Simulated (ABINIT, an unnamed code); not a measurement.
# How the form of the self-energy moves the gap of CaC2 (C2/c), part 2 of 2

Wanted: the gap of CaC2 (C2/c) under several approximations, with cost.

ABINIT 10.8.3; PBEsol and many-body steps on it, plane waves. Known limits of the many-body steps: not at the basis limit; coarse k mesh.

So far. Step 5 (G0W0, Engel-Farid plasmon pole): Against G0W0 in ABINIT (4×4×2 mesh, 135 bands, screening to 141.5 eV, Godby-Needs plasmon pole), the gap moves by +0.064 eV. Step 6 (G0W0, von der Linden-Horsch plasmon pole): Against G0W0 in ABINIT (4×4×2 mesh, 135 bands, screening to 141.5 eV, Godby-Needs plasmon pole), the gap moves by +0.083 eV.

## Step 7: One-shot Hartree-Fock

This step: one-shot Hartree-Fock on PBEsol, plane waves, norm-conserving pseudopotentials.

run.abi

```
acell 3*1.0 Angstrom
rprim 
  3.297827767800 -2.081286146600 0.000000000000
  3.297827767800 2.081286146600 0.000000000000
  -2.197991370000 0.000000000000 7.049379776000
ntypat 2
znucl 20 6
natom 6
typat 1 1 2 2 2 2
xred 
  0.174515950000 0.825484050000 0.750000000000
  0.825484050000 0.174515950000 0.250000000000
  0.420705100000 0.139672800000 0.560116910000
  0.860327200000 0.579294900000 0.939883090000
  0.139672800000 0.420705100000 0.060116910000
  0.579294900000 0.860327200000 0.439883090000
pp_dirpath "pseudos"
pseudos "Ca.upf, C.upf"
ecut 37
ngkpt 4 4 2
nshiftk 1
shiftk 0 0 0
kptopt 1
chksymbreak 0
istwfk *1
occopt 1
irdwfk 1
optdriver 4
nband 22
gwcalctyp 5
ecutsigx 37
symsigma 1
nkptgw 3
kptgw 
  -0.2500000000 0.2500000000 0.0000000000
  0.5000000000 0.5000000000 0.0000000000
  0.0000000000 0.0000000000 0.0000000000
bdgw 
  17 20
  17 20
  17 20
ixc_sigma 40
fftgw 31
indata_prefix "in"
outdata_prefix "out"
tmpdata_prefix "tmp"
```

Launch:

```sh
$ OMP_NUM_THREADS=1 mpirun -n 8 abinit run.abi > log
```

Numbers of over 12 decimals in the logs are rounded to 6 here.

The log of the run:

```text
.Version 10.8.3 of ABINIT. v10.8.2 released Aug 2026.

 Symmetries : space group C2/c (# 15); Bravais mC (1-face-center monocl.)
[... echo of the input left out ...]
== DATASET  1 ==================================================================
-   mpi_nproc: 8, omp_nthreads: 1 (-1 if OMP is not activated)

--- !DatasetInfo
iteration_state: {dtset: 1, }
dimensions: {natom: 6, nkpt: 14, mband: 22, nsppol: 1, nspinor: 1, nspden: 1, mpw: 7050, }
cutoff_energies: {ecut:  37.0, pawecutdg:  -1.0, }
[...]
Band     E0 <VxcDFT>   SigX SigC(E0)      Z dSigC/dE  Sig(E)    E-E0       E
[...]
19   5.699 -11.718  -6.543   0.000   1.000   0.000  -6.543   5.175  10.874
       20   6.553 -12.815  -7.266   0.000   1.000   0.000  -7.266   5.549  12.102

== END DATASET(S) ==============================================================
================================================================================

 -outvars: echo values of variables after computation  --------
           etotal      0.0000000000E+00
            nband          22
             nkpt          14
          spgroup          15
 [... the other variables as echoed above ...]

 Calculation completed.
```

Numbers from this step:

```yaml
quasiparticle_gap_on_the_points_computed: 9.586 eV
starting_gap_on_the_mesh: 1.892 eV
k_of_the_valence_top: 0, 0, 0
k_of_the_conduction_bottom: 0.5, 0.5, 0
least_direct_quasiparticle_gap_on_the_computed_points: 11.41 eV
```

Against G0W0 in ABINIT (4×4×2 mesh, 135 bands, screening to 141.5 eV, Godby-Needs plasmon pole), the gap moves by +5.799 eV.

## Step 8: Screening, 4×4×2 mesh, 135 bands, screening to 141.5 eV

This step: RPA screening on PBEsol, plane waves, norm-conserving pseudopotentials.

run.abi: that of step 7 with these lines changed.

```diff
@@ -27,18 +27,14 @@
 irdwfk 1
-optdriver 4
-nband 22
-gwcalctyp 5
-ecutsigx 37
-symsigma 1
-nkptgw 3
-kptgw 
-  -0.2500000000 0.2500000000 0.0000000000
-  0.5000000000 0.5000000000 0.0000000000
-  0.0000000000 0.0000000000 0.0000000000
-bdgw 
-  17 20
-  17 20
-  17 20
-ixc_sigma 40
-fftgw 31
+optdriver 3
+nband 135
+ecuteps 5.2
+inclvkb 2
+awtr 1
+symchi 1
+gwcalctyp 2
+nfreqre 16
+freqremax 40 eV
+nfreqim 8
+spmeth 1
+nomegasf 120
 indata_prefix "in"
```

The log of the run:

```text
.Version 10.8.3 of ABINIT. v10.8.2 released Aug 2026.

 Symmetries : space group C2/c (# 15); Bravais mC (1-face-center monocl.)
[... echo of the input left out ...]
== DATASET  1 ==================================================================
-   mpi_nproc: 8, omp_nthreads: 1 (-1 if OMP is not activated)

--- !DatasetInfo
iteration_state: {dtset: 1, }
dimensions: {natom: 6, nkpt: 14, mband: 135, nsppol: 1, nspinor: 1, nspden: 1, mpw: 7050, }
cutoff_energies: {ecut:  37.0, pawecutdg:  -1.0, }
electrons: {nelect:   3.60000000E+01, charge:   0.00000000E+00, occopt:   1.00000000E+00, tsmear:   1.00000000E-02, }

 SCREENING: Calculation of the susceptibility and dielectric matrices

 Based on a program developped by R.W. Godby, V. Olevano, G. Onida, and L. Reining.
 Incorporated in ABINIT by V. Olevano, G.-M. Rignanese, and M. Torrent.
.Using double precision arithmetic ; gwpc =  8

[... cell and pseudopotentials left out ...]
--------------------------------------------------------------------------------

 ==== K-mesh for the wavefunctions ====
 Number of points in the irreducible wedge :    14
[... list of points left out ...]
 Together with  4 symmetry operations and time-reversal symmetry
 yields    32 points in the full Brillouin Zone.

 ==== Q-mesh for the screening function ====
 Number of points in the irreducible wedge :    14
[... list of points left out ...]
 Together with  4 symmetry operations and time-reversal symmetry
 yields    32 points in the full Brillouin Zone.

 setmesh: FFT mesh size selected  =    27x   27x   54
          total number of points  =        39366

 vcoul_init : cutoff-mode = AUXILIARY_FUNCTION
 q-points for optical limit:   1
     1)      0.000010    0.000020    0.000030

- screening: taking advantage of time-reversal symmetry
- Maximum band index for partially occupied states nbvw = 18
- Remaining bands to be divided among processors   nbcw = 117
- Number of bands treated by each node ~14

 Number of electrons calculated from density =   36.0000; Expected =   36.0000
 average of density, n =  0.055127
 r_s =    1.6300
 omega_plasma =   22.6484 [eV]

 calculating chi0 at frequencies [eV] :
  1    0.000000E+00    0.000000E+00
  2    2.666667E+00    0.000000E+00
  3    5.333333E+00    0.000000E+00
[...]
23    0.000000E+00    5.768162E+01
 24    0.000000E+00    8.121635E+01

--------------------------------------------------------------------------------
  q-point number  1        q = ( 0.000000, 0.000000, 0.000000) [r.l.u.]
--------------------------------------------------------------------------------
[... chi0 elements left out ...]
  [... further frequencies ...]

 No. of calculated frequencies >  15, stop printing
 For q-point:  0.000010 0.000020 0.000030
  dielectric constant =   3.8537
  dielectric constant without local fields =   4.6738

  Average fulfillment of the sum rule on Im[epsilon] for q-point    1 :     68.04  [%]
[... wings left out ...]
  q-point number  2        q = ( 0.250000, 0.000000, 0.000000) [r.l.u.]
--------------------------------------------------------------------------------
[... chi0 elements left out ...]
  [... further frequencies ...]

 No. of calculated frequencies >  15, stop printing
  Average fulfillment of the sum rule on Im[epsilon] for q-point    2 :     73.53  [%]

 [... 12 further q-points ...]
```

This step gave:

```yaml
eps_infinity_with_local_fields_on_this_mesh_along_the_program_s_q_direction: 3.854
the_same_without_local_fields: 4.674
plasma_frequency: 22.65 eV
plane_waves_in_the_screening_matrix: 363
```

## Step 9: G0W0, contour deformation

This step: G0W0 on PBEsol, plane waves, norm-conserving pseudopotentials.

run.abi: that of step 8 with these lines changed.

```diff
@@ -27,14 +27,19 @@
 irdwfk 1
-optdriver 3
+optdriver 4
 nband 135
+gwcalctyp 2
+ecutsigx 37
+symsigma 1
+nkptgw 3
+kptgw 
+  -0.2500000000 0.2500000000 0.0000000000
+  0.5000000000 0.5000000000 0.0000000000
+  0.0000000000 0.0000000000 0.0000000000
+bdgw 
+  17 20
+  17 20
+  17 20
 ecuteps 5.2
-inclvkb 2
-awtr 1
-symchi 1
-gwcalctyp 2
-nfreqre 16
-freqremax 40 eV
-nfreqim 8
-spmeth 1
-nomegasf 120
+irdscr 1
+gwmem 01
 indata_prefix "in"
```

The log of the run:

```text
.Version 10.8.3 of ABINIT. v10.8.2 released Aug 2026.

 Symmetries : space group C2/c (# 15); Bravais mC (1-face-center monocl.)
[... echo of the input left out ...]
== DATASET  1 ==================================================================
-   mpi_nproc: 8, omp_nthreads: 1 (-1 if OMP is not activated)

--- !DatasetInfo
iteration_state: {dtset: 1, }
dimensions: {natom: 6, nkpt: 14, mband: 135, nsppol: 1, nspinor: 1, nspden: 1, mpw: 7050, }
cutoff_energies: {ecut:  37.0, pawecutdg:  -1.0, }
[...]
Band     E0 <VxcDFT>   SigX SigC(E0)      Z dSigC/dE  Sig(E)    E-E0       E
[...]
20   6.553 -12.815  -7.266  -3.424   0.778  -0.286 -11.162   1.653   8.206
       20   0.000   0.000   0.000   0.000   0.000   0.000   0.000   0.000   0.000

== END DATASET(S) ==============================================================
================================================================================

 -outvars: echo values of variables after computation  --------
           etotal      0.0000000000E+00
            nband         135
             nkpt          14
          spgroup          15
 [... the other variables as echoed above ...]

 Calculation completed.
```

Numbers from this step:

| Item | Value |
| --- | --- |
| G0W0 gap on the points computed | 3.728 eV |
| starting gap on the mesh | 1.892 eV |
| k of the valence top | -0.25, 0.25, 0 |
| k of the conduction bottom | 0.5, 0.5, 0 |
| least direct G0W0 gap on the computed points | 4.555 eV |

Against G0W0 in ABINIT (4×4×2 mesh, 135 bands, screening to 141.5 eV, Godby-Needs plasmon pole), the gap moves by −0.059 eV.

## Step 10: The runs together

| run | mesh | bands | screening cutoff (eV) | DFT gap (eV) | gap on the mesh (eV) | direct (eV) | ε∞ used |
| --- | --- | --- | --- | --- | --- | --- | --- |
| G0W0, Godby-Needs plasmon pole | 4×4×2 | 135 | 141.5 | 1.892 | 3.787 | 4.640 | 3.84 |
| G0W0, Engel-Farid plasmon pole | 4×4×2 | 135 | 141.5 | 1.892 | 3.851 | 4.721 | 3.84 |
| G0W0, von der Linden-Horsch plasmon pole | 4×4×2 | 135 | 141.5 | 1.892 | 3.870 | 4.785 | 3.84 |
| one-shot Hartree-Fock | 4×4×2 | - | - | 1.892 | 9.586 | 11.412 | - |
| G0W0, contour deformation | 4×4×2 | 135 | 141.5 | 1.892 | 3.728 | 4.555 | 3.85 |

## Step 11: What came out

```yaml
g0w0_godby_needs_plasmon_pole: 3.787 eV
g0w0_engel_farid_plasmon_pole: 3.851 eV
g0w0_von_der_linden_horsch_plasmon_pole: 3.870 eV
one_shot_hartree_fock: 9.586 eV
g0w0_contour_deformation: 3.728 eV
known_limits: not at the basis limit; coarse k mesh
```

What this shows: G0W0, Engel-Farid plasmon pole: +0.064 eV against G0W0, Godby-Needs plasmon pole. G0W0, von der Linden-Horsch plasmon pole: +0.083 eV against G0W0, Godby-Needs plasmon pole. One-shot Hartree-Fock: +5.799 eV against G0W0, Godby-Needs plasmon pole. G0W0, contour deformation: −0.059 eV against G0W0, Godby-Needs plasmon pole. Bare exchange alone opens the gap to 9.59 eV; against G0W0, correlation takes back 5.80 eV. Bands and cutoff are finite, so the gap is not at the basis limit. The miss can reach some tenths of an eV and take either sign; the mesh is an error of its own. In the G0W0 runs levels were corrected at 3 k points alone, so a gap called «on the mesh» is the least over those, and an edge elsewhere would be missed. The 4×4×2 mesh is coarse for this cell, which bears on the long-range parts of exchange and screening.

[Paths, hosts, dates, memory and timing lines, banners, echoed tables and standing remarks are left out of the program output.]

[Logs are printed without paths, hosts, clocks, repeated set-up lines and the standing remarks that a program may print on its own settings, such as how far it seeks lower states.]

[Runs of the session that timed out or met a known fault of the program may be left out.]

[Hosts, paths, dates, database ids (printed as entryN), source tags and the programs' standing remarks are cut or masked in the printed files.]

[G0W0 gaps are taken among the corrected bands and points alone; a level outside them can change the order at an edge.]

[Where the unnamed code stands beside ABINIT at settings called matched, ABINIT's density can come from a denser mesh and the files from another edition; pairs whose starting gaps differed by over 0.03 eV were left out, so agreement reads better than it is.]
